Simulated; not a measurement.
# Charge state 0 of V_Ca-I_O in CaO (Fm-3m), part 2 of 2

How does the lattice of CaO (Fm-3m) respond to V_Ca-I_O at charge 0, and which states lie at the filling edge? The model is a cell of 54 host atoms with 1 site emptied and I put on another atom's site.

Plane-wave PAW DFT, r2SCAN; relaxation and single points of a defect supercell.

So far: The starting structure; Relaxing the atoms, r2SCAN.

### 3. Single point

Level of this step: plane-wave PAW DFT, r2SCAN; single point of a neutral defect supercell on the structure relaxed with r2SCAN; PAW set soft_1.

Defect states can disperse in a cell of this size, so the energy is taken again at a 2×2×2 shifted mesh, on the relaxed structure. This run also reports how far each state near the gap is spread, and the spin density at the nuclei.

The sampling is now a 2×2×2 shifted mesh.

The input, q0_M1.point/input.yaml:

```yaml
crystal:
  checkpoint: "../q0_M1.relax.run"
  host: checkpoint
basis:
  ecutwfc: 500
  xc_grid: 2
hamiltonian:
  xc: r2scan
  pseudopotentials: { kind: paw, paw: { folder: soft_1 } }
kpoints:
  mp_grid: { grid: [2, 2, 2], shift: [0.5, 0.5, 0.5] }
magnetization:
  spin_polarized: true
  initial_magnetization: 1
  spin_locking: { lock_magnetization: hard }
scf:
  occupations: { method: fermi_dirac, width: 0.01 }
  max_iter: 80
output:
  forces: true
  eigenvalues: true
  charged_corrections:
    epsilon: 3.85
    static_epsilon: 16.67
    defect_position: [0.583333, 0.583333, 0.416667]
  eigenstates: { localisation: true }
  populations: true
  efg: {}
checkpoint:
  read: "../q0_M1.relax.run"
  write: "../q0_M1.point.run"
  compress: false
  write_wavefunctions: false
  write_every: 100000
```

Run with:

```console
$ dft run input.yaml --threads 4 --pin off --max-ram 15073MiB --backend cpu --events-out ev --progress --plain --runs-dir out
```

Numbers of over 12 decimals in the logs are rounded to 6 here.

The program printed:

```text
[...]
crystal.checkpoint: the structure is that of <dir>, a `relax` run, at its step 16: its result, under r2scan at a charge of 0 e; 53 atoms read, 0 with a starting moment; crystal.structure_sha256 for this input is
I: output.efg is read without spin–orbit coupling, which moves field gradients at and beside such atoms by some per cent and up to a factor of two; PAW files take it under magnetization.noncollinear and magnetization.spin_orbit
[...]
Crystal: 53 atoms, lattice volume = 744.345 Å³
Basis set: ecut = 500 eV, 18883 PW (Γ), exchange–correlation on 150×150×150 points (8 copies of the dense FFT grid, shifted against one another)
Bands: 270, of which v1, the nominal top of the filled ones, is band 217 counted from 1 (216 counted from 0)
Symmetry: 1 space group operations
[...]
k-points: 4 of 8 (time reversal used)
[...]
Stability of the state it starts from, as read at its close in the collinear treatment: not read, because the mixer in use, unlike msr1, does not test its closes by its own steps (another_mixer); its run was given moments
Starting moments: Σ|m| = 1 μB on 53 of 53 sites; this step starts from the density that it was given
[...]
SCF iter  10: F=-69769.887334 eV  HF=-69769.887334 eV  |F-HF|=3.17e-9  |Δ(HF+E_count)|=   6.27e-8  Δρ=8.57e-7 (↑7.78e-7 ↓8.57e-7)  dr2=1.20e-8  dr2_τ=1.65e-10  dr2_m=1.84e-10  M=1.000 μB ∫|m|=1.186 μB  ethr=1.71e-11  ⟨swp⟩=4.5  Hψ=6316  notcnv=0
SCF 1 converged in 10 iterations: F = -69769.887334 eV  dr2 = 1.20e-8
[...]
this state was not tested for a lower state beside it, because the mixer in use, unlike msr1, does not test its closes by its own steps (another_mixer; see scf.mixing.algorithm and scf.lower_state_search)
SCF converged after 10 iterations
Magnetization: 1.0000 μB (217.0000 up, 216.0000 down)
Absolute magnetization: 1.1767 μB (∫|ρ↑−ρ↓|, with the PAW one-centre terms)
[...]
Per-site moments (μB) at R_I (Å): [(0.000111175, 0.928212), (0.00167749, 0.981069), (7.526807950416832e-5, 0.986507), [... 50 left out ...]
Free energy (F): -69769.887334 eV
[...]
Internal energy: -69769.887334 eV  (E = F + TS)
E sigma→0 (E₀):  -69769.887334 eV
Fermi energy:    8.540020 (↑ 10.167493, ↓ 8.540000) eV
[...]
--- Forces (eV/Å), atoms counted from 1 ---
  atom   1  Ca     0.00804056     0.00368933     0.02239316
  atom   2  O      0.00268941    -0.00813818     0.00030511
  [... 25 atoms left out ...]
  atom  28  I     -0.01643845     0.02108262    -0.04242761
  [... 3 atoms left out ...]
  atom  32  O     -0.02214033    -0.00707925     0.01052479
  atom  33  Ca     0.02228581     0.02475946     0.01637782
  atom  34  O     -0.02274624     0.03147543    -0.02348773
  atom  35  Ca     0.01064833    -0.00994581     0.01346387
  [... 8 atoms left out ...]
  atom  44  O      0.02218287    -0.02652932     0.00509683
  atom  45  Ca     0.01261026     0.01430338     0.00221351
  atom  46  O      0.01645702    -0.00800921     0.01149676
  atom  47  Ca    -0.01948265    -0.02202269    -0.00019063
  [... 4 atoms left out ...]
  atom  52  Ca    -0.00373870     0.00584999     0.00513768
  [... 1 atom left out ...]
  max |Σ_I F_I| component: 3.86e-2 eV/Å
--- PAW observables at the nuclei: V_zz in 10²¹ V/m², potentials from the cell's mean, atoms counted from 1 ---
  [... 54 lines on atoms farther from the defect left out ...]
  atom  28  I  V_zz =   +51.999860   η = 0.5845   by run symmetry: allowed
            electrostatic potential = -8889.065536 V   contact ρ = 1714843.662407 e/Å³   contact ρ_s (e/Å³): all electrons +0.159312, valence -0.364689
  [... 6 lines on atoms farther from the defect left out ...]
  atom  32  O  V_zz =    +6.323315   η = 0.0123   by run symmetry: allowed
[...]
atom  33  Ca V_zz =    +1.821773   η = 0.8281   by run symmetry: allowed
[...]
atom  34  O  V_zz =    -3.439579   η = 0.0635   by run symmetry: allowed
[...]
atom  35  Ca V_zz =    -1.011507   η = 0.7814   by run symmetry: allowed
[...]
atom  44  O  V_zz =    -3.434033   η = 0.0672   by run symmetry: allowed
[...]
atom  45  Ca V_zz =    -1.062447   η = 0.7020   by run symmetry: allowed
[...]
atom  46  O  V_zz =    +5.562083   η = 0.0266   by run symmetry: allowed
[...]
atom  47  Ca V_zz =    +1.978395   η = 0.7378   by run symmetry: allowed
[...]
atom  52  Ca V_zz =    -1.403100   η = 0.7825   by run symmetry: allowed
[...]
--- Band table (eV; the first three rows and the last of 8) ---
[...]
[... further k-points left out ...]
--- Löwdin populations: 53 sites ---
  site symbol       q [e]    m [muB]
     0     Ca      8.3296    -0.0000
     1      O      7.3647     0.0018
  [... 25 atoms left out ...]
    27      I     17.1218     0.3470
  [... 3 atoms left out ...]
    31      O      7.2151     0.3041
    32     Ca      8.3449     0.0028
    33      O      7.3765     0.0061
    34     Ca      8.3530    -0.0012
  [... 8 atoms left out ...]
    43      O      7.3767     0.0060
    44     Ca      8.3529    -0.0012
    45      O      7.2304     0.2779
    46     Ca      8.3453     0.0034
  [... 4 atoms left out ...]
    51     Ca      8.3374    -0.0016
  [... 1 atom left out ...]
  spilling = 0.018147 (of n_electrons = 433.000000)
```

Run time: 4.4 min. Hardware: 4 threads of Arm Neoverse V1, shared host; peak memory 5.2 GiB; 16 min of CPU time.

Under r2SCAN at a 2×2×2 shifted mesh the largest force component on this structure is 0.04 eV/Å.

From eigenstates.tsv, first k-point; energies on the run's zero. The participation number counts the atoms that a state is spread over, of 53; bands count from 0.

```
spin  band  energy (eV)  occupation  participation  largest share on  share
down   210        7.300        1.00           18.1               O50   0.15
down   211        7.335        1.00           20.4               O50   0.10
down   212        7.461        1.00           15.7               O50   0.17
down   213        7.520        1.00           12.3               O44   0.16
down   214        7.857        1.00            7.5               I28   0.20
down   215        8.351        1.00            4.8               O44   0.28
down   216        8.740        0.00            4.6               I28   0.31
down   217       12.214        0.00           31.2              Ca29   0.10
down   218       12.250        0.00           32.8              Ca29   0.07
down   219       12.315        0.00           42.8               Ca5   0.04
down   220       12.414        0.00           31.2              Ca29   0.10
  up   211        7.311        1.00           10.3               O50   0.28
  up   212        7.434        1.00           13.8               O50   0.21
  up   213        7.490        1.00           13.4               O44   0.15
  up   214        7.707        1.00            5.2               O34   0.30
  up   215        7.750        1.00            5.5               I28   0.31
  up   216        8.297        1.00            4.7               O44   0.29
  up   217       12.197        0.00           28.9              Ca29   0.10
  up   218       12.231        0.00           31.6              Ca29   0.07
  up   219       12.313        0.00           42.8               Ca5   0.03
  up   220       12.403        0.00           33.4              Ca29   0.09
  up   221       12.764        0.00           35.9              Ca29   0.09
```

Under r2SCAN at the first k-point of a 2×2×2 shifted mesh, the highest filled state is spin down, spread over 5 of 53 atoms, and the lowest empty one, 0.39 eV above it, is spin down, spread over 5 of 53 atoms.

Löwdin populations of the atoms near the centre, and their excess over far atoms of the same element, which can also hold differences between inequivalent host sites (the log counts sites from 0):

```
atom  distance from the centre (Å)  electrons  excess
 I28                          0.24     17.122       -
 O46                          2.82      7.230  -0.137
 O32                          2.83      7.215  -0.152
Ca35                          2.87      8.353   0.019
Ca45                          2.88      8.353   0.019
Ca47                          2.89      8.345   0.012
Ca33                          2.91      8.345   0.011
 O34                          2.99      7.377   0.009
```

The largest moments in the atoms' spheres: O32 0.28, O46 0.26, I28 0.22, O6 0.01, O40 0.01, O16 0.01 μB.

Isotropic hyperfine couplings from the contact spin densities (Fermi contact term with core polarisation, no dipolar part), the largest:

```
atom  isotope  distance from the centre (Å)  contact spin density (e/Å³)  A (MHz)
 O32      17O                          2.83                        0.642    -57.7
 O46      17O                          2.82                        0.580    -52.1
 I28     127I                          0.24                        0.159     21.3
Ca19     43Ca                          4.98                        0.169     -7.5
Ca11     43Ca                          4.97                        0.158     -7.1
  O6      17O                          5.96                       0.0242     -2.2
Ca47     43Ca                          2.89                       0.0372     -1.7
Ca21     43Ca                          3.56                      -0.0365      1.6
Ca49     43Ca                          3.56                      -0.0362      1.6
 Ca9     43Ca                          3.55                      -0.0343      1.5
```

From the caveats of place-levels on the r2SCAN run of this state at a 2×2×2 shifted mesh, each cut to its opening words:

- charge 0 (1 μB): its alignment with the host at atomic sites is doubtful: the cell is too small to show whether the defect's potential has decayed: take a larger one
- charge 0 (1 μB): the far atoms show a dipole or second moment of the defect's charge, for which the correction takes or leaves out 4.951 eV: further moments aren't read, and [...]
- charge 0 (1 μB): flagged: stability check not made

### 4. What came out

```
charge                                                                 : 0
total moment                                                           : 1.00 μB, locked in the input
energy gained in the first finished relaxation of this state as set up : 8.96 eV, from the randomly displaced start
largest displacement from the ideal sites                              : 1.44 Å
atoms nearest to the centre                                            : I 0.24, O 2.82, O 2.83, Ca 2.87, Ca 2.88, Ca 2.89, Ca 2.91 Å
highest filled state at the first k-point                              : spin down, spread over 5 of 53 atoms
lowest empty state at the first k-point                                : 0.39 eV above it, spin down, spread over 5 of 53 atoms
largest moment in an atom's sphere                                     : 0.28 μB on O32; 1 other comes within a tenth of that
largest contact hyperfine coupling                                     : -58 MHz (17O, O32)
```

In words: At charge 0 the cell relaxes by 8.96 eV from its start (a figure that depends in part on that start) in its first finished relaxation; after the last one (r2SCAN) atoms stand up to 1.44 Å from the ideal sites; at the first k-point the highest filled state is spread over 5 of 53 atoms and the lowest empty one lies 0.39 eV above it. place-levels (r2SCAN) holds charge 0 at 1 μB, and puts (+1/0) at 0.96 eV (no change of the lowest state) and (0/−1) at 0.76 eV (no change of the lowest state) above the valence top, with a gap of 4.20 eV. The energy fell by 8.961 eV from the randomly displaced start; against the sites as typed, I28 ends farthest off, by 1.44 Å, once the mean shift is taken out. Limits: r2SCAN makes the gap too small and tends to spread out bound carriers; spin–orbit coupling, which can matter with heavy atoms, is left out.

[Logs are printed without paths, hosts, clocks, repeated set-up lines and the standing remarks that a program may print on its own settings, such as how far it seeks lower states.]

[Hosts, paths, dates, database ids (printed as entryN), source tags and the programs' standing remarks are cut or masked in the printed files.]

[A defect's name tells the site on which it was built; relaxed atoms can leave that site.]

[For some hosts the program warned that the k-mesh of the response run may be too coarse for force constants and the static dielectric constant; such warnings are not shown here.]
